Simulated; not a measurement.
# Li2VO2F: paramagnetic NMR shifts

Wanted: contact shifts and dipolar anisotropies of 7Li, 19F and 17O in paramagnetic Li2VO2F at 330 K.

Method: DFT, PBEsol+U, plane-wave PAW, default files (PAW set soft_2), collinear spin, scalar-relativistic.

In doubt: where a d or f shell is part filled, a hybrid can land on a higher state (in some of the runs), so the values of those runs are not to be relied on.

## (1) Starting point

Symmetry: C2/m, No. 12, monoclinic system. Conventional cell: a = 13.073 Å, b = 2.944 Å, c = 5.932 Å, α = 90.00°, β = 103.16°, γ = 90.00°. V has 5 O at 1.98 to 2.05 Å and 1 F at 2.12 Å nearest. F has 5 Li at 2.07 to 2.18 Å and 1 V at 2.12 Å nearest. Nearest to O lie 3 V at 2.04 to 2.05 Å and 3 Li at 2.17 to 2.22 Å. O has 2 V at 1.98 Å and 4 Li at 2.07 to 2.16 Å nearest. Nearest to Li lie 5 O at 2.13 to 2.22 Å and 1 F at 2.18 Å. Nearest to Li lie 4 F at 2.07 Å and 2 O at 2.17 Å. Farther neighbours and most contacts between anions are not listed.

As a file:

```cif
data_structure
_symmetry_space_group_name_H-M 'P 1'
_symmetry_Int_Tables_number 1
_cell_length_a 6.7004
_cell_length_b 6.7004
_cell_length_c 5.9317
_cell_angle_alpha 102.830
_cell_angle_beta 102.830
_cell_angle_gamma 25.378
_cell_volume 111.14
loop_
_atom_site_label
_atom_site_type_symbol
_atom_site_fract_x
_atom_site_fract_y
_atom_site_fract_z
_atom_site_occupancy
V1 V 0.00243 0.00243 0.99217 1
V2 V 0.66422 0.66422 0.34118 1
F3 F 0.83083 0.83083 0.41088 1
F4 F 0.83581 0.83581 0.92245 1
O5 O 0.16307 0.16307 0.10191 1
O6 O 0.50358 0.50358 0.23142 1
O7 O 0.17124 0.17124 0.56730 1
O8 O 0.49542 0.49542 0.76604 1
Li9 Li 0.66460 0.66460 0.82219 1
Li10 Li 0.00203 0.00203 0.51114 1
Li11 Li 0.33329 0.33329 0.16662 1
Li12 Li 0.33331 0.33331 0.66667 1
```

The cell is a computed entry of the Materials Project; it need not be the form that is stable at ambient conditions. The atoms were relaxed beforehand at this level of theory at fixed cell, with all moments parallel.

## (2) Saturated spin state

With all V moments parallel, the spin density at each nucleus is that of the fully magnetised paramagnet. A Hubbard U holds the open shell closer to the ion than the plain functional does, which changes how much spin reaches the ligands.

The input, input.yaml:

```yaml
crystal:
  lattice:
    - [6.5367333202, -1.4717978638, 0.0]
    - [6.5367333202, 1.4717978638, 0.0]
    - [-1.3501974976, 0.0, 5.7759534835]
  atoms:
    - { symbol: V, position: [0.0024255955, 0.0024255955, 0.9921744808], spin: 2.0 }
    - { symbol: V, position: [0.6642249879, 0.6642249879, 0.3411769245], spin: 2.0 }
    - { symbol: F, position: [0.8308305218, 0.8308305218, 0.4108848513] }
    - { symbol: F, position: [0.8358106025, 0.8358106025, 0.9224518497] }
    - { symbol: O, position: [0.1630743964, 0.1630743964, 0.1019148103] }
    - { symbol: O, position: [0.5035827194, 0.5035827194, 0.2314215687] }
    - { symbol: O, position: [0.1712391268, 0.1712391268, 0.56730124] }
    - { symbol: O, position: [0.4954150898, 0.4954150898, 0.7660422438] }
    - { symbol: Li, position: [0.6645971081, 0.6645971081, 0.8221937961] }
    - { symbol: Li, position: [0.0020250664, 0.0020250664, 0.5111386373] }
    - { symbol: Li, position: [0.3332899508, 0.3332899508, 0.1666231109] }
    - { symbol: Li, position: [0.3333108347, 0.3333108347, 0.6666744865] }
magnetization:
  spin_polarized: true
kpoints:
  mp_grid: { grid: [7, 7, 4] }
scf:
  lower_state_search: "off"
  occupations: { method: fermi_dirac, width: 0.02 }
hamiltonian:
  xc: pbesol
  hubbard: [{ species: V, l: d, u_eff: 3.25 }]
output:
  efg:
    contact_densities: true
    quadrupole_moments_barn: { V: -0.052, O: -0.02558, Li: -0.0401 }
  forces: false
  write_density: true
  write_potential: true
  elf: true
  volumetric_format: npy
```

Command:

```console
$ dft run input.yaml --threads 4 --pin off --max-ram 8192MiB --backend cpu --events-out ev --progress --plain --runs-dir out
```

Numbers of over 12 decimals in the logs are rounded to 6 here.

The program printed:

```text
[a pick of lines, long numbers rounded; other set-up, energy and force rows are left out]
Functional definition: PBEsol
Crystal: 12 atoms, lattice volume = 111.138 Å³
Basis set: ecut = 420 eV, 2139 PW (Γ), FFT grids on a1−a2, a2, a3
Symmetry: 2 space group operations
Magnetic group: BNS 8.32 (UNI 39), of the structure as read, at distance tolerance 4.8e-5 Å
k-points: 60 of 196 (time reversal used)
Functional: x = pbesol(κ = 0.804, μ = 0.123457), c = pbesol(β = 0.046)
SCF iter   1: F=—  HF=-10470.541914 eV  |F-HF|=—  |Δ(HF+E_count)|=         —  Δρ=3.60e-1 (↑3.60e-1 ↓3.48e-1)  dr2=9.94e2  dr2_m=3.25e-1  M=3.382 μB ∫|m|=4.374 μB  β_m=0.30  ethr=3.10e-3  ⟨swp⟩=6.3  Hψ=23421  notcnv=0  defer=40
preconditioner: auto → Kerker (q_TF=auto, 2.561 Å⁻¹)  [metal: Δε(μ)=0.001 eV  Ē_g=11.804 eV  σ=0.020 eV  W_gap=0.02  n_scr=30 (ndim 8)  ℏωp=25.4 eV  f_vac=0.000  D(μ)=9.78/eV (n_scr^D=110)]
SCF iter   2: F=—  HF=-10444.689460 eV  |F-HF|=—  |Δ(HF+E_count)|=    2.59e1  Δρ=1.31e-1 (↑1.31e-1 ↓1.08e-1)  dr2=4.12e1  dr2_m=6.15e-1  M=4.000 μB ∫|m|=4.071 μB  β_m=0.30  ethr=3.10e-3  ⟨swp⟩=5.2  Hψ=21029  notcnv=0  defer=715
SCF iter   3: F=—  HF=-10437.552582 eV  |F-HF|=—  |Δ(HF+E_count)|=    7.14e0  Δρ=7.08e-2 (↑7.08e-2 ↓6.22e-2)  dr2=1.40e1  dr2_m=2.25e-1  M=4.000 μB ∫|m|=4.172 μB  β_m=1.00  ethr=3.10e-3  ⟨swp⟩=3.4  Hψ=12704  notcnv=0  defer=815
SCF iter   4: F=—  HF=-10435.392870 eV  |F-HF|=—  |Δ(HF+E_count)|=    2.16e0  Δρ=3.41e-2 (↑3.41e-2 ↓2.02e-2)  dr2=3.26e0  dr2_m=1.80e-1  M=4.000 μB ∫|m|=4.605 μB  β_m=1.00  ethr=3.10e-3  ⟨swp⟩=3.3  Hψ=13060  notcnv=0  defer=901
SCF iter   5: F=—  HF=-10435.182156 eV  |F-HF|=—  |Δ(HF+E_count)|=   2.11e-1  Δρ=1.68e-2 (↑1.68e-2 ↓1.17e-2)  dr2=1.43e0  dr2_m=1.82e-2  M=4.000 μB ∫|m|=4.466 μB  β_m=0.30  ethr=3.10e-3  ⟨swp⟩=2.9  Hψ=11434  notcnv=0  defer=877
SCF iter   6: F=—  HF=-10435.278310 eV  |F-HF|=—  |Δ(HF+E_count)|=   9.62e-2  Δρ=1.25e-2 (↑1.25e-2 ↓1.07e-2)  dr2=9.01e-1  dr2_m=1.26e-2  M=4.000 μB ∫|m|=4.520 μB  β_m=1.00  ethr=1.89e-3  ⟨swp⟩=2.1  Hψ=8338  notcnv=0  defer=899
SCF iter   7: F=—  HF=-10435.202593 eV  |F-HF|=—  |Δ(HF+E_count)|=   7.57e-2  Δρ=6.91e-3 (↑6.91e-3 ↓5.73e-3)  dr2=3.03e-1  dr2_m=2.20e-3  M=4.000 μB ∫|m|=4.532 μB  β_m=1.00  ethr=1.19e-3  ⟨swp⟩=2.5  Hψ=7978  notcnv=0  defer=899
SCF iter   8: F=—  HF=-10435.281654 eV  |F-HF|=—  |Δ(HF+E_count)|=   7.91e-2  Δρ=6.85e-3 (↑6.85e-3 ↓5.42e-3)  dr2=2.21e-1  dr2_m=3.62e-3  M=4.000 μB ∫|m|=4.500 μB  β_m=0.30  ethr=3.99e-4  ⟨swp⟩=2.2  Hψ=7848  notcnv=0  defer=886
SCF iter   9: F=—  HF=-10435.303229 eV  |F-HF|=—  |Δ(HF+E_count)|=   2.16e-2  Δρ=4.42e-3 (↑4.42e-3 ↓2.72e-3)  dr2=2.27e-2  dr2_m=8.95e-3  M=4.000 μB ∫|m|=4.460 μB  β_m=0.30  ethr=2.91e-4  ⟨swp⟩=3.4  Hψ=9666  notcnv=0  defer=886
SCF iter  10: F=—  HF=-10435.378603 eV  |F-HF|=—  |Δ(HF+E_count)|=   7.54e-2  Δρ=7.49e-3 (↑7.49e-3 ↓2.14e-3)  dr2=1.91e-2  dr2_m=2.15e-2  M=4.000 μB ∫|m|=4.437 μB  β_m=0.30  ethr=2.99e-5  ⟨swp⟩=2.4  Hψ=10277  notcnv=0  defer=875
[...]
SCF iter  25: F=—  HF=-10435.812746 eV  |F-HF|=—  |Δ(HF+E_count)|=   2.16e-5  Δρ=4.35e-5 (↑4.35e-5 ↓1.31e-5)  dr2=1.73e-6  dr2_m=4.16e-7  M=4.000 μB ∫|m|=4.218 μB  β_m=0.99  ethr=2.42e-9  ⟨swp⟩=2.0  Hψ=9854  notcnv=0  defer=920
SCF iter  26: F=—  HF=-10435.812762 eV  |F-HF|=—  |Δ(HF+E_count)|=   1.59e-5  Δρ=2.83e-5 (↑2.83e-5 ↓1.53e-5)  dr2=1.30e-6  dr2_m=1.63e-7  M=4.000 μB ∫|m|=4.218 μB  β_m=1.00  ethr=2.27e-9  ⟨swp⟩=2.0  Hψ=9855  notcnv=0  defer=920
SCF iter  27: F=—  HF=-10435.812769 eV  |F-HF|=—  |Δ(HF+E_count)|=   7.53e-6  Δρ=1.12e-5 (↑1.12e-5 ↓9.78e-6)  dr2=6.41e-7  dr2_m=8.24e-9  M=4.000 μB ∫|m|=4.217 μB  β_m=1.00  ethr=1.71e-9  ⟨swp⟩=2.2  Hψ=9883  notcnv=0  defer=920
SCF iter  28: F=—  HF=-10435.812769 eV  |F-HF|=—  |Δ(HF+E_count)|=   9.96e-8  Δρ=1.07e-5 (↑1.07e-5 ↓7.47e-6)  dr2=3.91e-7  dr2_m=9.00e-9  M=4.000 μB ∫|m|=4.217 μB  β_m=0.88  ethr=8.44e-10  ⟨swp⟩=2.0  Hψ=9489  notcnv=0  defer=920
iter 29 met the thresholds in force, and the SCF goes on: an eigenvalue changes by 1.05 meV, over its tolerance of 0.50 meV (output.eigenvalues, Limitations)
SCF iter  29: F=-10435.812769 eV  HF=-10435.812769 eV  |F-HF|=5.55e-8  |Δ(HF+E_count)|=   7.45e-8  Δρ=3.21e-6 (↑3.15e-6 ↓3.21e-6)  dr2=8.33e-8  dr2_m=2.90e-9  M=4.000 μB ∫|m|=4.217 μB  β_m=0.94  ethr=1.32e-10  ⟨swp⟩=10.6  Hψ=28405  notcnv=0
iter 30 met the thresholds in force, and the SCF goes on: an eigenvalue changes by 0.16 meV, over its tolerance of 0.07 meV (output.eigenvalues, Limitations)
SCF iter  30: F=-10435.812769 eV  HF=-10435.812769 eV  |F-HF|=2.79e-8  |Δ(HF+E_count)|=   3.02e-9  Δρ=3.53e-6 (↑3.53e-6 ↓2.64e-6)  dr2=3.54e-8  dr2_m=5.43e-10  M=4.000 μB ∫|m|=4.217 μB  β_m=1.00  ethr=1.10e-10  ⟨swp⟩=1.0  Hψ=15642  notcnv=0
SCF iter  31: F=-10435.812769 eV  HF=-10435.812769 eV  |F-HF|=2.63e-7  |Δ(HF+E_count)|=   5.33e-8  Δρ=8.64e-6 (↑8.64e-6 ↓7.54e-6)  dr2=2.86e-7  dr2_m=1.11e-9  M=4.000 μB ∫|m|=4.217 μB  β_m=1.00  ethr=4.65e-11  ⟨swp⟩=2.4  Hψ=10054  notcnv=0  κ⁻¹=1.0e0(r=1)
SCF iter  32: F=-10435.812769 eV  HF=-10435.812769 eV  |F-HF|=7.26e-9  |Δ(HF+E_count)|=   5.78e-8  Δρ=1.50e-6 (↑1.50e-6 ↓9.43e-7)  dr2=8.45e-9  dr2_m=1.74e-10  M=4.000 μB ∫|m|=4.217 μB  ethr=4.65e-11  ⟨swp⟩=1.0  Hψ=16575  notcnv=0
SCF 1 converged in 32 iterations: F = -10435.812769 eV  dr2 = 8.45e-9
SCF converged after 32 iterations
an eigenvalue changed by more than its tolerance at an iteration that met the thresholds in force, so the SCF went on 2 times, its first undamped step at iteration 30: the last check found none over its tolerance
Magnetization: 4.0000 μB (40.0000 up, 36.0000 down)
Absolute magnetization: 4.2250 μB (∫|ρ↑−ρ↓|, with the PAW one-centre terms)
Per-site moments (μB) at R_I (Å): [(1.528666, 0.816481), (1.528647, 0.816466), (0.00713655, 0.854152), (0.00712549, 0.854054), (-0.00477849, 0.842439), (-0.00478276, 0.842408), (-0.00173261, 0.816466), (-0.00172966, 0.816481), (-0.00114433, 0.876934), (-0.0011448, 0.876919), (-0.000483543, 0.854054), (0.00152458, 0.852224)]
Free energy (F): -10435.812769 eV
Fermi energy:    8.487907 eV
--- PAW observables at the nuclei: V_zz in 10²¹ V/m², potentials from the cell's mean, atoms counted from 1 ---
  atom   1  V  V_zz =    +6.222787   η = 0.7152   by run symmetry: allowed   C_q = -7.8242 MHz
            electrostatic potential = -2688.153046 V   contact ρ = 65836.900071 e/Å³   contact ρ_s (e/Å³): all electrons -1.395213, valence +1.862129
  atom   2  V  V_zz =    +6.224762   η = 0.7155   by run symmetry: allowed   C_q = -7.8267 MHz
            electrostatic potential = -2688.153398 V   contact ρ = 65836.900631 e/Å³   contact ρ_s (e/Å³): all electrons -1.395001, valence +1.862347
  atom   3  F  V_zz =    +3.021493   η = 0.1537   by run symmetry: allowed
            electrostatic potential = -737.195321 V   contact ρ = 3108.688550 e/Å³   contact ρ_s (e/Å³): all electrons +0.046851, valence +0.062015
  atom   4  F  V_zz =    +3.020873   η = 0.1526   by run symmetry: allowed
            electrostatic potential = -737.194990 V   contact ρ = 3108.688254 e/Å³   contact ρ_s (e/Å³): all electrons +0.046807, valence +0.061952
  atom   5  O  V_zz =    -0.266879   η = 0.1602   by run symmetry: allowed   C_q = +0.1651 MHz
            electrostatic potential = -621.741253 V   contact ρ = 2142.645049 e/Å³   contact ρ_s (e/Å³): all electrons -0.118562, valence -0.128951
  atom   6  O  V_zz =    -0.266835   η = 0.1615   by run symmetry: allowed   C_q = +0.1650 MHz
            electrostatic potential = -621.741351 V   contact ρ = 2142.645767 e/Å³   contact ρ_s (e/Å³): all electrons -0.118599, valence -0.128996
  atom   7  O  V_zz =    -3.478376   η = 0.1062   by run symmetry: allowed   C_q = +2.1515 MHz
            electrostatic potential = -622.111868 V   contact ρ = 2142.567621 e/Å³   contact ρ_s (e/Å³): all electrons -0.081123, valence -0.083302
  atom   8  O  V_zz =    -3.478059   η = 0.1064   by run symmetry: allowed   C_q = +2.1513 MHz
            electrostatic potential = -622.112061 V   contact ρ = 2142.567686 e/Å³   contact ρ_s (e/Å³): all electrons -0.081087, valence -0.083260
  atom   9  Li V_zz =    +0.044618   η = 0.5399   by run symmetry: allowed   C_q = -0.0433 MHz
            electrostatic potential = -169.591670 V   contact ρ = 92.893461 e/Å³   contact ρ_s (e/Å³): all electrons -0.003919, valence -0.003973
  atom  10  Li V_zz =    +0.044695   η = 0.5397   by run symmetry: allowed   C_q = -0.0433 MHz
            electrostatic potential = -169.591587 V   contact ρ = 92.893446 e/Å³   contact ρ_s (e/Å³): all electrons -0.003925, valence -0.003979
  atom  11  Li V_zz =    -0.084218   η = 0.0161   by run symmetry: allowed   C_q = +0.0817 MHz
            electrostatic potential = -169.075097 V   contact ρ = 92.898894 e/Å³   contact ρ_s (e/Å³): all electrons -0.002012, valence -0.002042
  atom  12  Li V_zz =    -0.235662   η = 0.0980   by run symmetry: allowed   C_q = +0.2285 MHz
            electrostatic potential = -169.451533 V   contact ρ = 92.947598 e/Å³   contact ρ_s (e/Å³): all electrons +0.016707, valence +0.016592
--- Band table (eV; the first three rows and the last of 120) ---
  k-point 0 ↑: bands = ["-56.9715", "-56.9551", "-36.7242", "-36.3956", "-36.2091", "-36.1958", "-31.0967", "-31.0798", "-30.8735", "-30.8436", "-30.8108", "-30.6748", "-16.1543", "-16.0474", "-10.6293", "-10.0245", "-9.5554", "-9.5144", "1.1332", "1.1748", "1.5630", "1.7412", "2.6656", "2.6864", "2.6931", "2.9533", "3.0222", "3.6802", "3.7856", "4.0153", "4.2179", "5.0851", "5.2335", "5.2662", "5.5958", "5.8164", "6.5555", "7.2512", "7.2673", "7.5129", "9.1948", "9.5683", "11.2272", "11.2847", "12.0041", "12.0340", "12.3883", "14.0492", "15.3861", "15.4996", "16.1350", "16.6488"]
  k-point 1 ↑: bands = ["-56.9715", "-56.9551", "-36.7242", "-36.3956", "-36.2096", "-36.1957", "-31.0965", "-31.0798", "-30.8735", "-30.8437", "-30.8108", "-30.6747", "-16.1396", "-16.0626", "-10.6073", "-10.0175", "-9.6457", "-9.4638", "1.0933", "1.3057", "1.4635", "2.0207", "2.5326", "2.7156", "2.8005", "2.9048", "3.1611", "3.6828", "3.7547", "3.9248", "4.0843", "4.9762", "5.1682", "5.3041", "5.5459", "5.5815", "6.5756", "7.2691", "7.2759", "7.5515", "9.2447", "9.5949", "11.1293", "11.4405", "11.9337", "11.9910", "12.7831", "14.2798", "14.9876", "15.7881", "15.9842", "16.9124"]
  k-point 2 ↑: bands = ["-56.9716", "-56.9551", "-36.7241", "-36.3957", "-36.2102", "-36.1957", "-31.0964", "-31.0798", "-30.8735", "-30.8437", "-30.8108", "-30.6747", "-16.1117", "-16.0911", "-10.5833", "-10.0126", "-9.7008", "-9.4485", "1.0383", "1.4318", "1.7290", "1.7344", "2.7089", "2.7792", "2.8223", "3.0979", "3.2234", "3.6266", "3.6980", "3.7128", "3.9003", "4.8623", "5.2570", "5.2595", "5.3105", "5.5567", "6.5960", "7.2708", "7.3026", "7.5591", "9.2985", "9.6087", "11.0873", "11.5374", "11.8696", "11.9416", "13.6398", "13.7714", "15.2334", "15.5858", "16.1366", "16.9877"]
  k-point 59 ↓: bands = ["-55.0889", "-55.0712", "-36.7220", "-36.3902", "-36.2091", "-36.1955", "-29.5172", "-29.5085", "-29.2209", "-29.1935", "-28.5153", "-28.3876", "-16.0597", "-16.0434", "-10.3983", "-9.8735", "-9.6889", "-9.4095", "1.6141", "1.6643", "1.9625", "2.0867", "2.5248", "2.5556", "3.0829", "3.2196", "3.5401", "3.5907", "3.9354", "4.2146", "4.7143", "4.7817", "5.0081", "5.1339", "5.4803", "5.5966", "10.6029", "10.8780", "11.6496", "11.6905", "12.2998", "12.4494", "12.4824", "12.6342", "12.7644", "12.8130", "14.3415", "14.4148", "15.2731", "15.3870", "17.9630", "17.9858"]
Occupation matrices written to <dir>
```

Elapsed: 59 s, on 4 threads of Arm Neoverse V2, shared host; peak memory 1 GiB; 3.8 min of CPU time.

The cell holds 4.00 μB on 2 V, so S = 1.00. The contact field is B = (2μ₀/3) μB ρ_s, 7.769 T for 1 e/Å³, and A_iso = γB/(2πS) sums over all ions. The valence part leaves out the polarisation of the shells that the files keep in the core (H has none; for Li and Na most or all inner electrons count as valence):

```csv
site,atom,atoms in cell,links to V,field (T),valence part (T),A_iso (MHz)
Li(1),9,2,9 V through links of 87 to 92° (8) and 174 to 176° (5),-0.0304,-0.0309,-0.504
Li(2),11,1,6 V through links of 92° (8) and 172° (2),-0.0156,-0.0159,-0.259
Li(3),12,1,4 V through links of 89 to 95° (8),0.130,0.129,2.15
F,3,2,bonded to 1 V at 2.12 Å,0.364,0.482,14.6
O(1),5,2,bonded to 3 V at 2.04 to 2.05 Å,-0.921,-1.00,5.32
O(2),7,2,bonded to 2 V at 1.98 Å,-0.630,-0.647,3.64
```

## (3) One ion reversed at a time

Above the ordering point the moments are not free: their couplings set the Weiss constant, which scales every shift. Reversing one ion measures these couplings, and shows at once how much of each shift that ion sends.

input.yaml, as its differences from that of step 2:

```diff
@@ -6,4 +6,4 @@
   atoms:
-    - { symbol: V, position: [0.0024255955, 0.0024255955, 0.9921744808], spin: 2.0 }
-    - { symbol: V, position: [0.6642249879, 0.6642249879, 0.3411769245], spin: 2.0 }
+    - { symbol: V, position: [0.0024255955, 0.0024255955, 0.9921744808], spin: -1.5 }
+    - { symbol: V, position: [0.6642249879, 0.6642249879, 0.3411769245], spin: 1.5 }
     - { symbol: F, position: [0.8308305218, 0.8308305218, 0.4108848513] }
@@ -33,5 +33 @@
   forces: false
-  write_density: true
-  write_potential: true
-  elf: true
-  volumetric_format: npy
```

The program printed:

```text
[a pick of lines, long numbers rounded; other set-up, energy and force rows are left out]
[...]
atom   1  V  V_zz =    +5.422090   η = 0.8614   by run symmetry: allowed   C_q = -6.8175 MHz
[...]
atom   2  V  V_zz =    +5.424464   η = 0.8616   by run symmetry: allowed   C_q = -6.8205 MHz
[...]
atom   3  F  V_zz =    +3.059364   η = 0.1386   by run symmetry: allowed
[...]
atom   4  F  V_zz =    +3.058737   η = 0.1375   by run symmetry: allowed
[...]
atom   5  O  V_zz =    -0.312972   η = 0.1984   by run symmetry: allowed   C_q = +0.1936 MHz
[...]
atom   6  O  V_zz =    -0.313662   η = 0.1985   by run symmetry: allowed   C_q = +0.1940 MHz
[...]
atom   7  O  V_zz =    -3.640734   η = 0.1156   by run symmetry: allowed   C_q = +2.2519 MHz
[...]
atom   8  O  V_zz =    -3.640557   η = 0.1157   by run symmetry: allowed   C_q = +2.2518 MHz
[...]
atom   9  Li V_zz =    +0.043769   η = 0.5561   by run symmetry: allowed   C_q = -0.0424 MHz
[...]
atom  10  Li V_zz =    +0.043847   η = 0.5559   by run symmetry: allowed   C_q = -0.0425 MHz
[...]
atom  11  Li V_zz =    -0.086867   η = 0.0032   by run symmetry: allowed   C_q = +0.0842 MHz
[...]
atom  12  Li V_zz =    -0.234072   η = 0.1023   by run symmetry: allowed   C_q = +0.2270 MHz
[...]
Occupation matrices written to <dir>
```

It took 36 s on 4 threads; peak memory 1 GiB.

The parallel state has -10435.8128 eV at zero smearing. Each flip reverses one ion with all its periodic images. It gives an energy and, by half the change of the contact field, the share of that set of ions in each shift at 330 K (ppm; atoms of one site can get unlike shares):

```csv
atom reversed,energy (eV),change (meV),Li(1),Li(2),Li(3),F,O(1),O(2)
V1,-10435.8680,-55.2,-179 / 96,-21,176,484 / 504,-1280 / -1220,-2030 / 319
```

In mean-field theory Θ = ΔE (S + 1) / (6 S k_B): Θ = -214 K. Couplings between an ion and its own images are missing, and in this cell images lie no farther than 1.2 times the shortest distance between magnetic ions, so couplings that may matter are lost and this Θ is not relied on. Θ = 0 is used for the shifts.

## (4) Cost against result

Spin transfer to the ligands hangs on how far the functional delocalises the open shell, so other levels show how much the fields depend on it.

Contact fields (T) with all moments parallel; times on 4 threads of Arm Neoverse V2, shared host. PBE0 ran on a 5×5×3 mesh, against 7×7×4 for the first row.

```csv
level,moment (μB),time,Li(1),Li(2),Li(3),F,O(1),O(2)
PBEsol +U V 3.25 eV,4.00,59 s,-0.0304,-0.0156,0.130,0.364,-0.921,-0.630
PBEsol +U V 2 eV,4.00,2.7 min,-0.0501,-0.00262,0.108,0.350,-0.799,-0.606
LDA +U V 2 eV,4.00,3.2 min,-0.0359,-0.0215,0.122,0.290,-1.13,-0.801
PBE0 (in doubt),4.00,7.5 min,-0.0387,-0.0325,0.0790,0.367,-0.316,-0.174
```

[end of part 1 of 2]

[Logs are printed without paths, hosts, clocks, repeated set-up lines and the standing remarks that a program may print on its own settings, such as how far it seeks lower states.]

[Hosts, paths, dates, database ids (printed as entryN), source tags and the programs' standing remarks are cut or masked in the printed files.]
